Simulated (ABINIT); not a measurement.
A series of runs on InP (F-43m).

The database entry behind the starting cell differs from later determinations by our own check (0.1 to 0.3 % short, probably kX units), so it need not match the best structure at ambient conditions.

```
In P
1.0
     0.00000    2.93050    2.93050
     2.93050    0.00000    2.93050
     2.93050    2.93050    0.00000
In P
1 1
Direct
  0.00000 0.00000 0.00000
  0.25000 0.25000 0.25000
```

The cell and positions come from the Crystallography Open Database and are kept as given unless a step says otherwise.

Binding of the lowest exciton below the direct gap on several meshes. The term is the screened Coulomb energy of one cell of the mesh. Program: ABINIT 10.8.3.

| run | mesh cell's Coulomb term (eV) | binding (eV) |
| --- | --- | --- |
| 12×12×12 | 0.08189 | 0.082 |
| 10×10×10 | 0.09826 | 0.098 |
| 6×6×6 | 0.1638 | 0.160 |
| 4×4×4 | 0.2457 | 0.226 |

Fit the values against the mesh cell's Coulomb term by a straight line and predict the withheld run, 8×8×8 (mesh cell's Coulomb term = 0.1228). How good is the prediction?

Least squares: the means are x = 0.1474 and y = 0.142 eV; Σ(x − x̄)(y − ȳ) = 0.01465 and Σ(x − x̄)² = 0.01663, so the slope is 0.8808.

binding: 0.012 +0.8808 x eV, with an r.m.s. residual of 0.002 eV. It predicts 0.120 eV; the run gave 0.122 eV, a miss of +0.002 eV, 1 % of the range of the series. The prediction is good.

The binding follows the mesh's own term while the mesh is too coarse to resolve the exciton, and levels off only beyond that, so no converged binding can be read from this line.

Limits: not at the basis limit; no spin-orbit coupling; coarse k mesh.

Measured cost of this study's runs, whether or not they are used above (ABINIT, PBE, InP, 2 atoms, cutoff 33 Ha), all on 4 MPI ranks of Arm Neoverse V2, shared host:

| run | k-mesh | bands | empty bands | screening cutoff | wall time |
| --- | --- | --- | --- | --- | --- |
| SCF | 6×6×6 | – | – | – | 11 s |
| states at fixed density | 4×4×4 | 135 | – | – | 44 s |
| BSE | 4×4×4 | 14 | 1 | 3 Ha | 2.6 s |
| states at fixed density | 6×6×6 | 25 | – | – | 6.8 s |
| BSE | 6×6×6 | 14 | 1 | 3 Ha | 6.7 s |
| states at fixed density | 8×8×8 | 25 | – | – | 12 s |
| BSE | 8×8×8 | 14 | 1 | 3 Ha | 32 s |
| states at fixed density | 10×10×10 | 25 | – | – | 16 s |
| BSE | 10×10×10 | 14 | 1 | 3 Ha | 2.5 min |
| states at fixed density | 12×12×12 | 25 | – | – | 24 s |
| BSE | 12×12×12 | 14 | 1 | 3 Ha | 11 min |

Each time is that of one step. Some steps read the files of earlier runs, which need not all be listed here.

[Paths, hosts, dates, memory and timing lines, banners, echoed tables and standing remarks are left out of the program output.]

[Logs are printed without paths, hosts, clocks, repeated set-up lines and the standing remarks that a program may print on its own settings, such as how far it seeks lower states.]

[Runs of the session that timed out or met a known fault of the program may be left out.]

[Hosts, paths, dates, database ids (printed as entryN), source tags and the programs' standing remarks are cut or masked in the printed files.]

[G0W0 gaps are taken among the corrected bands and points alone; a level outside them can change the order at an edge.]

[Where the unnamed code stands beside ABINIT at settings called matched, ABINIT's density can come from a denser mesh and the files from another edition; pairs whose starting gaps differed by over 0.03 eV were left out, so agreement reads better than it is.]
